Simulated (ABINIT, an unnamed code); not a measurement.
An input for ABINIT 10.8.3.22 (patched build) (LiHF2 (C2/m)):

```
acell 3*1.0 Angstrom
rprim 
  2.547496000000 -1.534899000000 0.000000000000
  2.547496000000 1.534899000000 0.000000000000
  -2.526944000000 -0.000000000000 4.201520000000
ntypat 3
znucl 3 1 9
natom 4
typat 1 2 3 3
xred 
  0.000000000000 0.000000000000 0.000000000000
  0.000000000000 0.000000000000 0.500000000000
  0.209803000000 0.209803000000 0.750702000000
  0.790197000000 0.790197000000 0.249298000000
pp_dirpath "pseudos"
pseudos "Li.upf, H.upf, F.upf"
ecut 36
ngkpt 6 6 4
nshiftk 1
shiftk 0.11 0.21 0.31
kptopt 3
chksymbreak 0
istwfk *1
occopt 1
irdwfk 1
optdriver 99
bs_calctype 1
mbpt_sciss 4.347 eV
bs_loband 4
nband 11
bs_exchange_term 1
bs_coulomb_term 21
bs_coupling 0
bs_algorithm 2
bs_freq_mesh 0 19 0.1 eV
zcut 0.15 eV
ecuteps 3
ecutwfn 18
inclvkb 2
mdf_epsinf 1.96
irdden 1
bs_haydock_niter 300
bs_haydock_tol -0.02 0
indata_prefix "in"
outdata_prefix "out"
tmpdata_prefix "tmp"
```

```sh
abinit run.abi > log
```

Estimate wall time and host memory on 1 MPI rank of Arm Neoverse N1, shared host.

It took 3.6 min; on shared hardware allow 1.8 min to 7.2 min. Peak host memory was 0.48 GiB.

The kernel grows as the square of the matrix size, and full diagonalisation as its cube.

[Paths, hosts, dates, memory and timing lines, banners, echoed tables and standing remarks are left out of the program output.]

[Logs are printed without paths, hosts, clocks, repeated set-up lines and the standing remarks that a program may print on its own settings, such as how far it seeks lower states.]

[Runs of the session that timed out or met a known fault of the program may be left out.]

[Hosts, paths, dates, database ids (printed as entryN), source tags and the programs' standing remarks are cut or masked in the printed files.]

[G0W0 gaps are taken among the corrected bands and points alone; a level outside them can change the order at an edge.]

[Where the unnamed code stands beside ABINIT at settings called matched, ABINIT's density can come from a denser mesh and the files from another edition; pairs whose starting gaps differed by over 0.03 eV were left out, so agreement reads better than it is.]
